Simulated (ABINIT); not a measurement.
Planning a run of ABINIT 10.8.3 on KCl (Pm-3m). The input:

```
acell 3*1.0 Angstrom
rprim 
  3.839196000000 0.000000000000 0.000000000000
  0.000000000000 3.839196000000 0.000000000000
  0.000000000000 0.000000000000 3.839196000000
ntypat 2
znucl 19 17
natom 2
typat 1 2
xred 
  0.000000000000 0.000000000000 0.000000000000
  0.500000000000 0.500000000000 0.500000000000
pp_dirpath "pseudos"
pseudos "K.upf, Cl.upf"
ecut 32
ngkpt 4 4 4
nshiftk 1
shiftk 0 0 0
kptopt 1
chksymbreak 0
istwfk *1
occopt 1
irdwfk 1
optdriver 4
nband 76
gwcalctyp 10
ecutsigx 32
symsigma 1
nkptgw 10
kptgw 
  0.0000000000 0.0000000000 0.0000000000
  0.2500000000 0.0000000000 0.0000000000
  0.5000000000 0.0000000000 0.0000000000
  0.2500000000 0.2500000000 0.0000000000
  0.5000000000 0.2500000000 0.0000000000
  0.5000000000 0.5000000000 0.0000000000
  0.2500000000 0.2500000000 0.2500000000
  0.5000000000 0.2500000000 0.2500000000
  0.5000000000 0.5000000000 0.2500000000
  0.5000000000 0.5000000000 0.5000000000
bdgw 
  1 14
  1 14
  1 14
  1 14
  1 14
  1 14
  1 14
  1 14
  1 14
  1 14
ecuteps 4.8
irdscr 1
ppmodel 1
irdqps 1
indata_prefix "in"
outdata_prefix "out"
tmpdata_prefix "tmp"
```

```sh
OMP_NUM_THREADS=1 mpirun -n 4 abinit run.abi > log
```

How long will it take on 4 MPI ranks of Arm Neoverse V1, shared host, and how much memory?

It took 1.7 min; on shared hardware allow 52 s to 3.5 min. Peak host memory was 1.2 GiB.

[Paths, hosts, dates, memory and timing lines, banners, echoed tables and standing remarks are left out of the program output.]

[Logs are printed without paths, hosts, clocks, repeated set-up lines and the standing remarks that a program may print on its own settings, such as how far it seeks lower states.]

[Runs of the session that timed out or met a known fault of the program may be left out.]

[Hosts, paths, dates, database ids (printed as entryN), source tags and the programs' standing remarks are cut or masked in the printed files.]

[G0W0 gaps are taken among the corrected bands and points alone; a level outside them can change the order at an edge.]

[Where the unnamed code stands beside ABINIT at settings called matched, ABINIT's density can come from a denser mesh and the files from another edition; pairs whose starting gaps differed by over 0.03 eV were left out, so agreement reads better than it is.]
